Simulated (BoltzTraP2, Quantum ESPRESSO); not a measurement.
# Band extrema and thermoelectric coefficients of InP, part 2 of 4

Wanted: the gap, valleys, effective masses and constant-relaxation-time transport of InP.

Quantum ESPRESSO 7.5; DFT PBEsol, scalar-relativistic, plane waves, PseudoDojo norm-conserving pseudopotentials.

So far, gap on the ground-state mesh (eV): step 2 (a first look on a coarse mesh) 0.611.

The database entry behind the starting cell differs from later determinations by our own check (0.1 to 0.3 % short, probably kX units), so it need not match the best structure at ambient conditions.

**3. Ground state**

The self-consistent density of the unstrained cell, on which its band runs build.

Input file scf.in:

```
&CONTROL
  calculation = 'scf'
  prefix      = 'x'
  outdir      = './tmp'
  pseudo_dir  = './pseudo'
  tprnfor     = .true.
  tstress     = .true.
/
&SYSTEM
  ibrav       = 0
  nat         = 2
  ntyp        = 2
  ecutwfc     = 70.0
  occupations = 'fixed'
  nbnd        = 11
/
&ELECTRONS
  conv_thr         = 1.0d-12
  mixing_beta      = 0.7
  electron_maxstep = 100
/
ATOMIC_SPECIES
 In    114.8180  In.upf
 P      30.9738  P.upf
CELL_PARAMETERS angstrom
     0.000000000    2.930500000    2.930500000
     2.930500000    0.000000000    2.930500000
     2.930500000    2.930500000    0.000000000
ATOMIC_POSITIONS crystal
 In     0.000000000   0.000000000   0.000000000
 P      0.750000000   0.750000000   0.750000000
K_POINTS automatic
 8 8 8 0 0 0
```

Launch:

```console
> OMP_NUM_THREADS=1 mpirun -n 8 pw.x -nk 8 -in scf.in > scf.out
```

The log of the run:

```text
[banner, memory and clock lines left out]
Program PWSCF v.7.5

     Message from routine setup:
     using ibrav=0 with symmetry is DISCOURAGED, use correct ibrav instead

     G-vector sticks info

     bravais-lattice index     =            0
     lattice parameter (alat)  =       7.8317  a.u.
     unit-cell volume          =     339.6658 (a.u.)^3
     number of atoms/cell      =            2
     number of atomic types    =            2
     number of electrons       =        18.00
     number of Kohn-Sham states=           11
     kinetic-energy cutoff     =      70.0000  Ry
     charge density cutoff     =     280.0000  Ry
     scf convergence threshold =      1.0E-12
     mixing beta               =       0.7000
     number of iterations used =            8  plain     mixing
     Exchange-correlation= PBESOL
                           (   1   4  10   8   0   0   0)

     celldm(1)=   7.831692  celldm(2)=   0.000000  celldm(3)=   0.000000
     celldm(4)=   0.000000  celldm(5)=   0.000000  celldm(6)=   0.000000

     crystal axes: (cart. coord. in units of alat)
               a(1) = (   0.000000   0.707107   0.707107 )
               a(2) = (   0.707107   0.000000   0.707107 )
               a(3) = (   0.707107   0.707107   0.000000 )

     reciprocal axes: (cart. coord. in units 2 pi/alat)
               b(1) = ( -0.707107  0.707107  0.707107 )
               b(2) = (  0.707107 -0.707107  0.707107 )
               b(3) = (  0.707107  0.707107 -0.707107 )

     PseudoPot. # 1 for In read from file:
     ./pseudo/In.upf
     Pseudo is Norm-conserving + core correction, Zval = 13.0
     Using radial grid of 1940 points,  6 beta functions with:
                l(1) =   0
                l(2) =   0
                l(3) =   1
                l(4) =   1
                l(5) =   2
                l(6) =   2

     PseudoPot. # 2 for P  read from file:
     ./pseudo/P.upf
     Pseudo is Norm-conserving + core correction, Zval =  5.0
     Using radial grid of 1298 points,  6 beta functions with:
                l(1) =   0
                l(2) =   0
                l(3) =   1
                l(4) =   1
                l(5) =   2
                l(6) =   2

     atomic species   valence    mass     pseudopotential
     In               13.00   114.81800     In( 1.00)
     P                 5.00    30.97380     P ( 1.00)

     24 Sym. Ops. (no inversion) found

   Cartesian axes

     site n.     atom                  positions (alat units)
         1        In     tau(   1) = (   0.0000000   0.0000000   0.0000000  )
         2        P      tau(   2) = (   1.0606602   1.0606602   1.0606602  )

     number of k points=    29
                       cart. coord. in units 2pi/alat
        k(    1) = (   0.0000000   0.0000000   0.0000000), wk =   0.0039062
        k(    2) = (   0.0883883   0.0883883  -0.0883883), wk =   0.0312500
        k(    3) = (   0.1767767   0.1767767  -0.1767767), wk =   0.0312500
        k(    4) = (   0.2651650   0.2651650  -0.2651650), wk =   0.0312500
        k(    5) = (  -0.3535534  -0.3535534   0.3535534), wk =   0.0156250
        k(    6) = (   0.1767767   0.0000000   0.0000000), wk =   0.0234375
        k(    7) = (   0.2651650   0.0883883  -0.0883883), wk =   0.0937500
        k(    8) = (   0.3535534   0.1767767  -0.1767767), wk =   0.0937500
        k(    9) = (  -0.2651650  -0.4419417   0.4419417), wk =   0.0937500
        k(   10) = (  -0.1767767  -0.3535534   0.3535534), wk =   0.0937500
        k(   11) = (  -0.0883883  -0.2651650   0.2651650), wk =   0.0937500
        k(   12) = (   0.0000000  -0.1767767   0.1767767), wk =   0.0468750
        k(   13) = (   0.3535534   0.0000000   0.0000000), wk =   0.0234375
        k(   14) = (   0.4419417   0.0883883  -0.0883883), wk =   0.0937500
        k(   15) = (  -0.1767767  -0.5303301   0.5303301), wk =   0.0937500
        k(   16) = (  -0.0883883  -0.4419417   0.4419417), wk =   0.0937500
[...]
k(   22) = (   0.3535534   0.1767767   0.0000000), wk =   0.0937500
        k(   23) = (  -0.2651650  -0.4419417   0.6187184), wk =   0.1875000
        k(   24) = (  -0.1767767  -0.3535534   0.5303301), wk =   0.0937500
        k(   25) = (  -0.1767767  -0.5303301   0.7071068), wk =   0.0937500
        k(   26) = (  -0.0883883  -0.4419417   0.6187184), wk =   0.1875000
        k(   27) = (   0.0000000  -0.3535534   0.5303301), wk =   0.0937500
        k(   28) = (  -0.7071068   0.1767767  -0.0000000), wk =   0.0468750
        k(   29) = (  -0.7071068   0.3535534   0.0000000), wk =   0.0234375

     Dense  grid:    26813 G-vectors     FFT dimensions: (  45,  45,  45)

     Initial potential from superposition of free atoms

     starting charge      17.9964, renormalised to      18.0000
     Starting wfcs are   13 randomized atomic wfcs

     per-process dynamical memory:    23.5 Mb

     Self-consistent Calculation

     iteration #  1     ecut=    70.00 Ry     beta= 0.70
     Davidson diagonalization with overlap
     ethr =  1.00E-02,  avg # of iterations =  3.7

     Threshold (ethr) on eigenvalues was too large:
     Diagonalizing with lowered threshold

     Davidson diagonalization with overlap
     ethr =  5.10E-04,  avg # of iterations =  1.9

     total energy              =    -146.43616342 Ry
     estimated scf accuracy    <       0.09417877 Ry

     iteration #  2     ecut=    70.00 Ry     beta= 0.70
     Davidson diagonalization with overlap
     ethr =  5.23E-04,  avg # of iterations =  2.4

     total energy              =    -146.46265238 Ry
     estimated scf accuracy    <       0.02707619 Ry

     iteration #  3     ecut=    70.00 Ry     beta= 0.70
     Davidson diagonalization with overlap
     ethr =  1.50E-04,  avg # of iterations =  2.0

     total energy              =    -146.46751781 Ry
     estimated scf accuracy    <       0.00049084 Ry

     iteration #  4     ecut=    70.00 Ry     beta= 0.70
     Davidson diagonalization with overlap
     c_bands:  1 eigenvalues not converged
     ethr =  2.73E-06,  avg # of iterations =  7.5

     total energy              =    -146.46769387 Ry
     estimated scf accuracy    <       0.00018980 Ry

     iteration #  5     ecut=    70.00 Ry     beta= 0.70
     Davidson diagonalization with overlap
     ethr =  1.05E-06,  avg # of iterations =  2.4

     total energy              =    -146.46772058 Ry
     estimated scf accuracy    <       0.00000600 Ry

     iteration #  6     ecut=    70.00 Ry     beta= 0.70
     Davidson diagonalization with overlap
     ethr =  3.33E-08,  avg # of iterations =  4.1

     total energy              =    -146.46772341 Ry
     estimated scf accuracy    <       0.00000004 Ry

     iteration #  7     ecut=    70.00 Ry     beta= 0.70
     Davidson diagonalization with overlap
     ethr =  1.99E-10,  avg # of iterations =  5.2

     total energy              =    -146.46772346 Ry
     estimated scf accuracy    <       0.00000006 Ry

     iteration #  8     ecut=    70.00 Ry     beta= 0.70
     Davidson diagonalization with overlap
     ethr =  1.99E-10,  avg # of iterations =  2.3

     total energy              =    -146.46772347 Ry
     estimated scf accuracy    <          2.1E-09 Ry

     iteration #  9     ecut=    70.00 Ry     beta= 0.70
     Davidson diagonalization with overlap
     ethr =  1.14E-11,  avg # of iterations =  3.1

     total energy              =    -146.46772347 Ry
     estimated scf accuracy    <          3.4E-10 Ry

     iteration # 10     ecut=    70.00 Ry     beta= 0.70
     Davidson diagonalization with overlap
     ethr =  1.89E-12,  avg # of iterations =  2.5

     total energy              =    -146.46772347 Ry
     estimated scf accuracy    <          8.7E-12 Ry

     iteration # 11     ecut=    70.00 Ry     beta= 0.70
     Davidson diagonalization with overlap
     ethr =  1.00E-13,  avg # of iterations =  3.3

     End of self-consistent calculation

          k = 0.0000 0.0000 0.0000 (  3383 PWs)   bands (ev):

    -7.1708  -7.1708  -7.1708  -7.0181  -7.0181  -4.5056   7.0408   7.0408
     7.0408   7.6542  11.0564

          k = 0.0884 0.0884-0.0884 (  3374 PWs)   bands (ev):

    -7.1897  -7.1633  -7.1633  -7.0180  -7.0180  -4.3263   5.4644   6.8514
     6.8514   8.6214  11.2028

          k = 0.1768 0.1768-0.1768 (  3371 PWs)   bands (ev):

    -7.2328  -7.1474  -7.1474  -7.0155  -7.0155  -3.8247   3.5523   6.4755
     6.4755   8.7452  11.7612

          k = 0.2652 0.2652-0.2652 (  3365 PWs)   bands (ev):

    -7.2733  -7.1355  -7.1355  -7.0088  -7.0088  -3.1505   1.9502   6.1706
     6.1706   8.5330  11.8218

          k =-0.3536-0.3536 0.3536 (  3354 PWs)   bands (ev):

    -7.2894  -7.1318  -7.1318  -7.0046  -7.0046  -2.7636   1.2422   6.0581
     6.0581   8.4402  11.7713

          k = 0.1768 0.0000 0.0000 (  3371 PWs)   bands (ev):

    -7.2036  -7.1561  -7.1561  -7.0243  -7.0130  -4.2672   5.4590   6.5148
     6.5148   9.1694  10.3958

          k = 0.2652 0.0884-0.0884 (  3372 PWs)   bands (ev):

    -7.2385  -7.1424  -7.1392  -7.0286  -7.0079  -3.8729   4.0277   6.0896
     6.1034   9.5861  10.5194

          k = 0.3536 0.1768-0.1768 (  3357 PWs)   bands (ev):

    -7.2737  -7.1321  -7.1255  -7.0251  -7.0027  -3.2415   2.4312   5.5988
     5.8192   9.4151  11.2429

          k =-0.2652-0.4419 0.4419 (  3355 PWs)   bands (ev):

    -7.2929  -7.1280  -7.1211  -7.0152  -7.0027  -2.6970   1.4044   5.2185
     5.7988   9.2910  11.3670

          k =-0.1768-0.3536 0.3536 (  3353 PWs)   bands (ev):

    -7.2865  -7.1286  -7.1249  -7.0115  -7.0087  -2.8333   1.6432   5.0931
     6.0292   9.3295  11.5389

          k =-0.0884-0.2652 0.2652 (  3372 PWs)   bands (ev):

    -7.2569  -7.1376  -7.1347  -7.0210  -7.0094  -3.4682   2.9321   5.2955
     6.4283   9.4772  11.7264

          k = 0.0000-0.1768 0.1768 (  3373 PWs)   bands (ev):

    -7.2179  -7.1548  -7.1479  -7.0224  -7.0132  -4.0391   4.4546   5.9399
     6.8016   9.3057  11.1085

          k = 0.3536 0.0000 0.0000 (  3359 PWs)   bands (ev):

    -7.2727  -7.1196  -7.1196  -7.0418  -7.0005  -3.6012   3.6641   5.6100
     5.6100   9.4160  10.0972

          k = 0.4419 0.0884-0.0884 (  3368 PWs)   bands (ev):

    -7.3018  -7.1067  -7.1025  -7.0465  -6.9951  -3.0709   2.6022   4.9920
     5.3034   9.4333  10.3112

          k =-0.1768-0.5303 0.5303 (  3351 PWs)   bands (ev):

    -7.3125  -7.1089  -7.0961  -7.0386  -6.9969  -2.5034   1.6618   4.2789
     5.2785   9.4921  11.3603

          k =-0.0884-0.4419 0.4419 (  3353 PWs)   bands (ev):

    -7.3045  -7.1169  -7.1010  -7.0248  -7.0083  -2.4065   1.5324   3.9055
     5.5412   9.6956  11.8841

          k = 0.0000-0.3536 0.3536 (  3378 PWs)   bands (ev):

[...]
k = 0.5303-0.0000 0.0000 (  3370 PWs)   bands (ev):

[...]
k =-0.0884-0.6187 0.6187 (  3351 PWs)   bands (ev):

[...]
k = 0.0000-0.5303 0.5303 (  3352 PWs)   bands (ev):

[...]
k =-0.7071 0.0000 0.0000 (  3338 PWs)   bands (ev):

[...]
k = 0.3536 0.1768 0.0000 (  3369 PWs)   bands (ev):

    -7.2707  -7.1281  -7.1217  -7.0337  -7.0029  -3.4077   3.1046   5.0238
     5.9564  10.1840  10.4725

          k =-0.2652-0.4419 0.6187 (  3361 PWs)   bands (ev):

    -7.2944  -7.1228  -7.1071  -7.0298  -7.0026  -2.7894   1.9950   4.4491
     5.5686  10.1786  11.1546

          k =-0.1768-0.3536 0.5303 (  3358 PWs)   bands (ev):

    -7.3030  -7.1223  -7.1020  -7.0238  -7.0051  -2.4427   1.4348   4.3015
     5.3835  10.1431  11.1184

          k =-0.1768-0.5303 0.7071 (  3352 PWs)   bands (ev):

    -7.3207  -7.1005  -7.0858  -7.0490  -6.9936  -2.5607   1.9038   4.4208
     4.9073   9.8175  10.2838

          k =-0.0884-0.4419 0.6187 (  3351 PWs)   bands (ev):

    -7.3210  -7.1079  -7.0805  -7.0408  -7.0001  -2.1740   1.4556   3.8716
     4.7488  10.1252  11.3804

          k = 0.0000-0.3536 0.5303 (  3344 PWs)   bands (ev):

    -7.3099  -7.1169  -7.0878  -7.0321  -7.0064  -2.3029   1.5967   3.7468
     5.0603  10.4343  11.7632

          k =-0.7071 0.1768-0.0000 (  3350 PWs)   bands (ev):

    -7.3401  -7.0869  -7.0735  -7.0532  -6.9910  -2.0614   1.2989   4.3466
     4.3553   9.6152  10.0592

          k =-0.7071 0.3536 0.0000 (  3380 PWs)   bands (ev):

    -7.3217  -7.1108  -7.0745  -7.0391  -7.0031  -2.0202   1.3805   4.0395
     4.0780  11.2408  11.3822

     highest occupied, lowest unoccupied level (ev):     7.0408    7.6542

!    total energy              =    -146.46772347 Ry
     estimated scf accuracy    <          6.4E-13 Ry

     The total energy is the sum of the following terms:
     one-electron contribution =     -49.72163292 Ry
     hartree contribution      =      36.72962244 Ry
     xc contribution           =     -43.75530880 Ry
     ewald contribution        =     -89.72040420 Ry

     convergence has been achieved in  11 iterations

     Forces acting on atoms (cartesian axes, Ry/au):

     atom    1 type  1   force =     0.00000000    0.00000000   -0.00000000
     atom    2 type  2   force =    -0.00000000    0.00000000    0.00000000

     Total force =     0.000000     Total SCF correction =     0.000000

     Computing stress (Cartesian axis) and pressure

          total   stress  (Ry/bohr**3)                   (kbar)     P=        6.97
   0.00004740  -0.00000000   0.00000000            6.97       -0.00        0.00
  -0.00000000   0.00004740   0.00000000           -0.00        6.97        0.00
   0.00000000   0.00000000   0.00004740            0.00        0.00        6.97

     XML data file, charge density, pseudopotentials, collected wavefunctions
```

Run time: 4.5 s. Hardware: 8 MPI ranks of Arm Neoverse V2, shared host; peak memory 0.08 GiB; 36 s of CPU time.

Numbers from this step:

```yaml
free_energy: -1992.7949 eV
energy_per_atom: -996.3974 eV
pressure: 0.697 GPa
gap_on_the_ground_state_mesh: 0.6134 eV
```

At this level the gap is 0.61 eV on the k-mesh of the self-consistent run, which can miss the band edges.

(Part 2 of 4 ends here.)

[Launcher and loader lines and one remark on files are left out of these logs.]

[Logs are printed without paths, hosts, clocks, repeated set-up lines and the standing remarks that a program may print on its own settings, such as how far it seeks lower states.]

[Hosts, paths, dates, database ids (printed as entryN), source tags and the programs' standing remarks are cut or masked in the printed files.]
